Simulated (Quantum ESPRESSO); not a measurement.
# Monolayer CdCl2: surface electronic structure, part 8 of 8

Wanted: the bands by layer, the work function or ionisation potential, and valence spectra of monolayer CdCl2. Spin–orbit coupling is left out of the bands unless a step names it.

Quantum ESPRESSO 7.5; DFT, PBEsol, plane waves, ultrasoft GBRV pseudopotentials, scalar-relativistic.

So far. Step 2 (The crystal that the slab is cut from): At this level the gap is 2.90 eV on the k-mesh of the self-consistent run, which can miss the band edges.

### 11. Before relaxation: bands

The bands are solved at chosen points on the fixed potential, and their plane-wave coefficients give each state's share by layer.

bands.in

```
&control
  calculation = 'bands'
  prefix = 'pes'
  outdir = './tmp'
  pseudo_dir = './pp'
  verbosity = 'high'
/
&system
  ibrav = 0
  nat = 3
  ntyp = 2
  ecutwfc = 40.0
  ecutrho = 200.0
  occupations = 'smearing'
  nbnd = 21
  smearing = 'fd'
  degauss = 0.00147
/
&electrons
  conv_thr = 1.8e-08
  mixing_beta = 0.3
  electron_maxstep = 120
  mixing_mode = 'local-TF'
  diago_full_acc = .true.
/
ATOMIC_SPECIES
Cl 35.4500 cl_pbesol_v1.4.uspp.F.UPF
Cd 112.4140 cd_pbesol_v1.uspp.F.UPF
CELL_PARAMETERS angstrom
 4.077075690 0.000000000 0.000000000
 0.000000000 4.077075690 0.000000000
 0.000000000 0.000000000 17.874857451
ATOMIC_POSITIONS crystal
Cl 0.500000000 0.000000000 0.580416234
Cd 0.500000000 0.500000000 0.500000000
Cl 0.000000000 0.500000000 0.419583766
K_POINTS crystal
48
 0.50000000 0.50000000 0.00000000 1
 0.47500000 0.47500000 0.00000000 1
 0.45000000 0.45000000 0.00000000 1
 0.42500000 0.42500000 0.00000000 1
 0.40000000 0.40000000 0.00000000 1
 0.37500000 0.37500000 0.00000000 1
 ! [... 40 more points ...]
 0.50000000 0.42857143 0.00000000 1
 0.50000000 0.46428571 0.00000000 1
```

On the command line:

```sh
$ OMP_NUM_THREADS=1 mpirun -n 4 pw.x -nk 4 -in bands.in > bands.out
```

Log:

```text
[banner, memory and clock lines left out]
Program PWSCF v.7.5 starts

          URL

     Atomic positions and unit cell read from directory:
     ./tmp/pes.save/

     Message from routine setup:
     using ibrav=0 with symmetry is DISCOURAGED, use correct ibrav instead

     G-vector sticks info

     bravais-lattice index     =            0
     lattice parameter (alat)  =       7.7046  a.u.
     unit-cell volume          =    2005.1032 (a.u.)^3
     number of atoms/cell      =            3
     number of atomic types    =            2
     number of electrons       =        26.00
     number of Kohn-Sham states=           21
     kinetic-energy cutoff     =      40.0000  Ry
     charge density cutoff     =     200.0000  Ry
     Exchange-correlation= SLA  PW   PSX  PSC
                           (   1   4  10   8   0   0   0)

     celldm(1)=   7.704556  celldm(2)=   0.000000  celldm(3)=   0.000000
     celldm(4)=   0.000000  celldm(5)=   0.000000  celldm(6)=   0.000000

     crystal axes: (cart. coord. in units of alat)
               a(1) = (   1.000000   0.000000   0.000000 )
               a(2) = (   0.000000   1.000000   0.000000 )
               a(3) = (   0.000000   0.000000   4.384235 )

     reciprocal axes: (cart. coord. in units 2 pi/alat)
               b(1) = (  1.000000  0.000000  0.000000 )
               b(2) = (  0.000000  1.000000  0.000000 )
               b(3) = (  0.000000  0.000000  0.228090 )

     PseudoPot. # 1 for Cl read from file:
     ./pp/cl_pbesol_v1.4.uspp.F.UPF
     Pseudo is Ultrasoft + core correction, Zval =  7.0
     Generated by new atomic code, or converted to UPF format
     Using radial grid of  909 points,  6 beta functions with:
                l(1) =   0
                l(2) =   0
                l(3) =   1
                l(4) =   1
                l(5) =   2
                l(6) =   2
     Q(r) pseudized with  8 coefficients,  rinner =    1.300   1.300   1.300
                                                       1.300   1.300

     PseudoPot. # 2 for Cd read from file:
     ./pp/cd_pbesol_v1.uspp.F.UPF
     Pseudo is Ultrasoft + core correction, Zval = 12.0
     Generated by new atomic code, or converted to UPF format
     Using radial grid of  889 points,  6 beta functions with:
                l(1) =   0
                l(2) =   0
                l(3) =   1
                l(4) =   1
                l(5) =   2
                l(6) =   2
     Q(r) pseudized with  6 coefficients,  rinner =    1.000   1.000   1.000
                                                       1.000   1.000

     atomic species   valence    mass     pseudopotential
     Cl                7.00    35.45000     Cl( 1.00)
     Cd               12.00   112.41400     Cd( 1.00)

      8 Sym. Ops. (no inversion) found

                                    s                        frac. trans.

      isym =  1     identity

 cryst.   s( 1) = (     1          0          0      )
                  (     0          1          0      )
                  (     0          0          1      )

 cart.    s( 1) = (  1.0000000  0.0000000  0.0000000 )
                  (  0.0000000  1.0000000  0.0000000 )
                  (  0.0000000  0.0000000  1.0000000 )

      isym =  2     180 deg rotation - cart. axis [0,0,1]

 cryst.   s( 2) = (    -1          0          0      )
                  (     0         -1          0      )
                  (     0          0          1      )

 cart.    s( 2) = ( -1.0000000  0.0000000  0.0000000 )
                  (  0.0000000 -1.0000000  0.0000000 )
                  (  0.0000000  0.0000000  1.0000000 )

      isym =  3     180 deg rotation - cart. axis [1,1,0]

 cryst.   s( 3) = (     0          1          0      )
                  (     1          0          0      )
                  (     0          0         -1      )

 cart.    s( 3) = (  0.0000000  1.0000000  0.0000000 )
                  (  1.0000000  0.0000000  0.0000000 )
                  (  0.0000000  0.0000000 -1.0000000 )

      isym =  4     180 deg rotation - cart. axis [1,-1,0]

 cryst.   s( 4) = (     0         -1          0      )
                  (    -1          0          0      )
                  (     0          0         -1      )

 cart.    s( 4) = (  0.0000000 -1.0000000  0.0000000 )
                  ( -1.0000000  0.0000000  0.0000000 )
                  (  0.0000000  0.0000000 -1.0000000 )

      isym =  5     inv. 180 deg rotation - cart. axis [0,1,0]

 cryst.   s( 5) = (     1          0          0      )
[...]
cart.    s( 5) = (  1.0000000  0.0000000  0.0000000 )
[...]
isym =  6     inv. 180 deg rotation - cart. axis [1,0,0]

 cryst.   s( 6) = (    -1          0          0      )
[...]
cart.    s( 6) = ( -1.0000000  0.0000000  0.0000000 )
[...]
isym =  7     inv.  90 deg rotation - cart. axis [0,0,-1]

 cryst.   s( 7) = (     0          1          0      )
                  (    -1          0          0      )
                  (     0          0         -1      )

 cart.    s( 7) = (  0.0000000 -1.0000000  0.0000000 )
                  (  1.0000000  0.0000000  0.0000000 )
                  (  0.0000000  0.0000000 -1.0000000 )

      isym =  8     inv.  90 deg rotation - cart. axis [0,0,1]

 cryst.   s( 8) = (     0         -1          0      )
                  (     1          0          0      )
                  (     0          0         -1      )

 cart.    s( 8) = (  0.0000000  1.0000000  0.0000000 )
                  ( -1.0000000  0.0000000  0.0000000 )
                  (  0.0000000  0.0000000 -1.0000000 )

   Cartesian axes

     site n.     atom                  positions (alat units)
         1        Cl     tau(   1) = (   0.5000000   0.0000000   2.5446811  )
         2        Cd     tau(   2) = (   0.5000000   0.5000000   2.1921174  )
         3        Cl     tau(   3) = (   0.0000000   0.5000000   1.8395538  )

   Crystallographic axes

     site n.     atom                  positions (cryst. coord.)
         1        Cl     tau(   1) = (  0.5000000  0.0000000  0.5804162  )
         2        Cd     tau(   2) = (  0.5000000  0.5000000  0.5000000  )
         3        Cl     tau(   3) = (  0.0000000  0.5000000  0.4195838  )

     number of k points=    48  Fermi-Dirac smearing, width (Ry)=  0.0015
                       cart. coord. in units 2pi/alat
        k(    1) = (   0.5000000   0.5000000   0.0000000), wk =   0.0416667
        k(    2) = (   0.4750000   0.4750000   0.0000000), wk =   0.0416667
        k(    3) = (   0.4500000   0.4500000   0.0000000), wk =   0.0416667
        k(    4) = (   0.4250000   0.4250000   0.0000000), wk =   0.0416667
[...]
k(   11) = (   0.2500000   0.2500000   0.0000000), wk =   0.0416667
        k(   12) = (   0.2250000   0.2250000   0.0000000), wk =   0.0416667
        k(   13) = (   0.2000000   0.2000000   0.0000000), wk =   0.0416667
        k(   14) = (   0.1750000   0.1750000   0.0000000), wk =   0.0416667
        k(   15) = (   0.1500000   0.1500000   0.0000000), wk =   0.0416667
        k(   16) = (   0.1250000   0.1250000   0.0000000), wk =   0.0416667
[...]
cryst. coord.
[...]
k(   41) = (   0.5000000   0.2142857   0.0000000), wk =   0.0416667
        k(   42) = (   0.5000000   0.2500000   0.0000000), wk =   0.0416667
        k(   43) = (   0.5000000   0.2857143   0.0000000), wk =   0.0416667
        k(   44) = (   0.5000000   0.3214286   0.0000000), wk =   0.0416667
        k(   45) = (   0.5000000   0.3571429   0.0000000), wk =   0.0416667
        k(   46) = (   0.5000000   0.3928571   0.0000000), wk =   0.0416667
        k(   47) = (   0.5000000   0.4285714   0.0000000), wk =   0.0416667
        k(   48) = (   0.5000000   0.4642857   0.0000000), wk =   0.0416667

     Dense  grid:    95989 G-vectors     FFT dimensions: (  36,  36, 160)

     Smooth grid:    68533 G-vectors     FFT dimensions: (  32,  32, 144)

     Dynamical RAM for                 wfc:       2.74 MB

     Dynamical RAM for     wfc (w. buffer):       2.74 MB

     Dynamical RAM for           str. fact:       2.93 MB

     Dynamical RAM for           local pot:       0.00 MB

     Dynamical RAM for          nlocal pot:       7.06 MB

     Dynamical RAM for                qrad:       2.27 MB

     Dynamical RAM for          rho,v,vnew:       9.14 MB

     Dynamical RAM for           G-vectors:       6.02 MB

     Dynamical RAM for          h,s,v(r/c):       0.08 MB

     Dynamical RAM for          <psi|beta>:       0.02 MB

     Dynamical RAM for                 psi:       5.49 MB

     Dynamical RAM for                hpsi:       5.49 MB

     Dynamical RAM for                spsi:       5.49 MB

     Dynamical RAM for      wfcinit/wfcrot:       5.50 MB

     Dynamical RAM for           addusdens:      69.94 MB

     Check: negative core charge=   -0.000001

     The potential is recalculated from file :
     ./tmp/pes.save/charge-density

     negative rho (up, down):  5.103E-02 0.000E+00
     Starting wfcs are   17 randomized atomic wfcs +    4 random wfcs

     Band Structure Calculation
     Davidson diagonalization with overlap

     Computing kpt #:     1  of    12 on this pool

     Computing kpt #:     2  of    12 on this pool

     Computing kpt #:     3  of    12 on this pool

     Computing kpt #:     4  of    12 on this pool

     Computing kpt #:     5  of    12 on this pool

     Computing kpt #:     6  of    12 on this pool

     Computing kpt #:     7  of    12 on this pool

     Computing kpt #:     8  of    12 on this pool

     Computing kpt #:     9  of    12 on this pool

     Computing kpt #:    10  of    12 on this pool

     Computing kpt #:    11  of    12 on this pool

     Computing kpt #:    12  of    12 on this pool

     ethr =  6.92E-11,  avg # of iterations = 70.5

     End of band structure calculation

          k = 0.5000 0.5000 0.0000 (  8572 PWs)   bands (ev):

   -18.0550 -18.0550 -11.3996 -11.3560 -11.2360 -11.0978 -11.0978  -8.5600
    -6.8639  -6.2845  -6.2845  -6.0161  -5.8163   0.7826   1.7192   1.7192
     4.5512   5.7594   5.8621   6.1036   6.1036

          k = 0.4750 0.4750 0.0000 (  8567 PWs)   bands (ev):

   -18.0566 -18.0553 -11.4027 -11.3546 -11.2387 -11.1006 -11.0970  -8.5513
    -6.8662  -6.2919  -6.2779  -6.0056  -5.8101   0.7738   1.7299   1.7338
     4.5437   5.5923   5.8200   5.9784   6.1253

          k = 0.4500 0.4500 0.0000 (  8571 PWs)   bands (ev):

   -18.0612 -18.0563 -11.4118 -11.3506 -11.2467 -11.1088 -11.0949  -8.5256
    -6.8720  -6.3107  -6.2585  -5.9777  -5.7920   0.7472   1.7613   1.7771
     4.5234   5.2771   5.6656   5.9394   6.1103

          k = 0.4250 0.4250 0.0000 (  8539 PWs)   bands (ev):

   -18.0689 -18.0578 -11.4258 -11.3442 -11.2599 -11.1212 -11.0926  -8.4838
    -6.8790  -6.3347  -6.2277  -5.9386  -5.7635   0.7020   1.8125   1.8477
     4.4942   4.9477   5.4080   5.8602   5.9870

          k = 0.4000 0.4000 0.0000 (  8545 PWs)   bands (ev):

   -18.0794 -18.0599 -11.4435 -11.3360 -11.2780 -11.1367 -11.0914  -8.4274
    -6.8842  -6.3589  -6.1869  -5.8933  -5.7265   0.6372   1.8817   1.9433
     4.4563   4.6238   5.1251   5.6627   5.8314

          k = 0.3750 0.3750 0.0000 (  8563 PWs)   bands (ev):

   -18.0924 -18.0626 -11.4634 -11.3285 -11.2982 -11.1539 -11.0923  -8.3585
    -6.8845  -6.3804  -6.1377  -5.8447  -5.6835   0.5517   1.9663   2.0603
     4.3077   4.3954   4.8725   5.3707   5.6340

          k = 0.3500 0.3500 0.0000 (  8575 PWs)   bands (ev):

   -18.1077 -18.0657 -11.4844 -11.3381 -11.3037 -11.1719 -11.0964  -8.2791
    -6.8775  -6.3974  -6.0813  -5.7945  -5.6369   0.4448   2.0631   2.1940
     3.9976   4.2718   4.7003   5.0475   5.4376

          k = 0.3250 0.3250 0.0000 (  8553 PWs)   bands (ev):

   -18.1249 -18.0692 -11.5055 -11.3657 -11.2928 -11.1900 -11.1041  -8.1914
    -6.8613  -6.4090  -6.0189  -5.7436  -5.5889   0.3164   2.1680   2.3377
     3.6902   4.0764   4.6104   4.7290   5.2798

          k = 0.3000 0.3000 0.0000 (  8553 PWs)   bands (ev):

[...]
3.3833   3.8571   4.4366   4.5355   5.1907

          k = 0.2750 0.2750 0.0000 (  8531 PWs)   bands (ev):

[...]
3.0825   3.6448   4.1860   4.4361   5.1790

          k = 0.2500 0.2500 0.0000 (  8529 PWs)   bands (ev):

[...]
2.8640   3.4529   3.9906   4.3177   5.2170

          k = 0.2250 0.2250 0.0000 (  8531 PWs)   bands (ev):

[...]
2.8695   3.2911   3.8638   4.1975   5.1338

          k = 0.2000 0.2000 0.0000 (  8531 PWs)   bands (ev):

[...]
2.8816   3.1725   3.8148   4.0871   5.0163

          k = 0.1750 0.1750 0.0000 (  8555 PWs)   bands (ev):

[...]
2.8501   3.1093   3.8354   3.9935   4.9143

          k = 0.1500 0.1500 0.0000 (  8561 PWs)   bands (ev):

[...]
2.7908   3.0941   3.9015   3.9208   4.8260

          k = 0.1250 0.1250 0.0000 (  8555 PWs)   bands (ev):

[...]
2.7232   3.1013   3.8718   3.9906   4.7503

[...]
k = 0.5000 0.2143 0.0000 (  8564 PWs)   bands (ev):

[...]
3.9932   4.1103   4.5423   4.8478   4.9962

          k = 0.5000 0.2500 0.0000 (  8558 PWs)   bands (ev):

[...]
4.0782   4.3248   4.6957   4.9727   5.1504

          k = 0.5000 0.2857 0.0000 (  8560 PWs)   bands (ev):

[...]
4.1813   4.5441   4.8885   5.1054   5.3355

          k = 0.5000 0.3214 0.0000 (  8566 PWs)   bands (ev):

[...]
4.2899   4.7551   5.1120   5.2316   5.5011

          k = 0.5000 0.3571 0.0000 (  8552 PWs)   bands (ev):

   -18.0727 -18.0661 -11.4472 -11.3350 -11.2779 -11.1177 -11.1024  -8.4520
    -6.8388  -6.4447  -6.1209  -5.8950  -5.7309   0.6321   1.8925   1.9452
     4.3893   4.9628   5.3388   5.3514   5.6598

          k = 0.5000 0.3929 0.0000 (  8566 PWs)   bands (ev):

   -18.0653 -18.0614 -11.4275 -11.3439 -11.2601 -11.1107 -11.1004  -8.4914
    -6.8626  -6.3861  -6.1827  -5.9393  -5.7653   0.6995   1.8203   1.8462
     4.4666   5.1762   5.4892   5.5442   5.8607

          k = 0.5000 0.4286 0.0000 (  8566 PWs)   bands (ev):

   -18.0597 -18.0579 -11.4123 -11.3505 -11.2468 -11.1042 -11.0989  -8.5267
    -6.8684  -6.3352  -6.2352  -5.9778  -5.7923   0.7462   1.7653   1.7756
     4.5168   5.3989   5.6634   5.7117   6.0874

          k = 0.5000 0.4643 0.0000 (  8570 PWs)   bands (ev):

   -18.0562 -18.0557 -11.4028 -11.3546 -11.2387 -11.0995 -11.0981  -8.5513
    -6.8660  -6.2984  -6.2715  -6.0055  -5.8100   0.7736   1.7309   1.7333
     4.5432   5.6217   5.8230   5.8754   6.2275

     XML data file, pseudopotentials, collected wavefunctions

                                        0.00s GPU  (     849 calls)
```

Run time: 44 s. Hardware: 4 MPI ranks of Arm Neoverse V1, shared host.

A(k,E), total over k along the path and E. Zero: valence-band maximum.

Ten even steps from '0' (0.0 eV⁻¹) to '9' (4.6 eV⁻¹), each cell a mean:
```
764000003100000131000000000467
110000000132123200000000000011
122220000001210000000000022221
000002210000000000000023200000
000000022000000012323310000000
000000000322122210000000000000
000000000001210000000000000000
000000000000000000000000000000
000000000000000000000000000000
000000000000000000000000000000
000000000000000000000000000000
000000000000000000000000000000
000013568999999976544443320000
778887542112323357799998689877
875544566764345532100012565568
333332200000110002223322112333
000000123332223332000000000000
011333100000000002333233332110
221000000000000000000000000222
000000000000000000000000000000
000000000000000000000000000000
000000000000000000000000000000
```
Columns: k along the path (Å⁻¹) from 0 to 2.63; rows upwards: E (eV) from -5.50 to 7.03.

Peaks of A(k,E) at the labelled points: for each region the eleven nearest the zero at most, each over 6 % of that point's highest, and the highest may be left out; weight and spread sum the levels within three half widths or 0.3 eV, so near peaks share levels. Peaks of the spectral function, the first 40 of 56 rows:

| point | weight on | E (eV) | A (1/eV) | weight near the peak | rms spread of levels (eV) |
| --- | --- | --- | --- | --- | --- |
| M | total | -3.37 | 6.373 | 1 | 0 |
| M | total | -1.67 | 6.494 | 1 | 0 |
| M | total | -1.09 | 13.04 | 3 | 0.127 |
| M | total | -0.83 | 7.104 | 4 | 0.197 |
| M | total | -0.63 | 6.846 | 2 | 0.1 |
| M | total | 5.97 | 6.35 | 1 | 0 |
| M | total | 6.91 | 12.74 | 2 | 0 |
| M | top | -3.37 | 1.563 | 0.245 | 0 |
| M | top | -1.67 | 2.32 | 0.359 | 0 |
| M | top | -1.09 | 3.38 | 0.863 | 0.132 |
| M | top | -0.83 | 2.452 | 1.24 | 0.199 |
| M | top | -0.63 | 2.555 | 0.727 | 0.1 |
| M | top | 5.97 | 1.438 | 0.226 | 0 |
| M | top | 6.91 | 2.938 | 0.461 | 0 |
| M | middle | -3.37 | 1.569 | 0.247 | 0 |
| M | middle | -1.67 | 0.396 | 0.058 | 0 |
| M | middle | -1.09 | 2.938 | 0.545 | 0.098 |
| M | middle | -0.83 | 0.657 | 0.578 | 0.137 |
| M | middle | -0.63 | 0.276 | 0.119 | 0.089 |
| M | middle | 5.97 | 2.278 | 0.359 | 0 |
| M | middle | 6.91 | 3.356 | 0.526 | 0 |
| Γ | total | -2.15 | 6.36 | 1 | 0 |
| Γ | total | -1.01 | 12.63 | 2 | 0 |
| Γ | total | -0.25 | 6.863 | 3 | 0.118 |
| Γ | total | -0.01 | 12.87 | 3 | 0.118 |
| Γ | total | 3.61 | 6.363 | 1 | 0 |
| Γ | total | 5.91 | 6.356 | 1 | 0 |
| Γ | top | -2.15 | 1.711 | 0.269 | 0 |
| Γ | top | -1.01 | 4.65 | 0.737 | 0 |
| Γ | top | -0.25 | 2.15 | 1.127 | 0.111 |
| Γ | top | -0.01 | 5.264 | 1.127 | 0.111 |
| Γ | top | 3.61 | 1.565 | 0.246 | 0 |
| Γ | top | 5.91 | 2.253 | 0.355 | 0 |
| Γ | middle | -2.15 | 1.872 | 0.295 | 0 |
| Γ | middle | -1.01 | 1.545 | 0.244 | 0 |
| Γ | middle | -0.25 | 1.226 | 0.313 | 0.123 |
| Γ | middle | -0.01 | 0.839 | 0.313 | 0.123 |
| Γ | middle | 3.61 | 1.849 | 0.291 | 0 |
| Γ | middle | 5.91 | 0.757 | 0.119 | 0 |
| X | total | -3.21 | 6.353 | 1 | 0 |

Levels are drawn here with a half width of 0.05 eV, so heights of A(k,E) don't compare between steps with other widths.

### 12. Summary of results

```yaml
ionisation_potential: 7.87 eV
electron_affinity_kohn_sham: 4.19 eV
```

**Reading.** The valence top of monolayer CdCl2 lies 7.87 eV below the vacuum and the lowest empty level 4.19 eV. The gap on the path is direct at Γ. The scalar-relativistic gap is 0.77 eV wider than in the crystal as given, the usual direction, since the bands that disperse along the stacking narrow in few sheets; relaxation of the sheet may add to it. At 21.2 eV the valence spectrum has its highest listed peaks within 10.8 eV at 0.7 eV (Cl 3p) and 6.2 eV (Cd 4d). At 1486.7 eV the valence spectrum has its highest listed peak within 13 eV at 6.2 eV (Cd 4d). The shell named is the one with most of the intensity, cross sections included, not always the one with most states there. In the main run, from 1486.7 eV towards hard X-rays the Cl 3s share grows by 17 points, as its cross section falls more slowly with photon energy than those of the shells it gains on. With the starting cell and positions, the gap moves from 3.68 to 3.62 eV. The structure comes from a computed Materials Project entry, not from a measurement. Semilocal functionals put filled localised shells such as Cd 4d too near the top of the filled states. Spin–orbit coupling is left out, which matters for the heavy atoms here. The affinity uses the Kohn–Sham gap, which is too small, so the true affinity is lower and the true ionisation potential usually higher.

[Logs are printed without paths, hosts, clocks, repeated set-up lines and the standing remarks that a program may print on its own settings, such as how far it seeks lower states.]

[Hosts, paths, dates, database ids (printed as entryN), source tags and the programs' standing remarks are cut or masked in the printed files.]

[Maps of the electrostatic potential energy from the unnamed code leave out the sawtooth potential of an applied field or a dipole correction, so their vacuum need not be flat; work functions include it.]
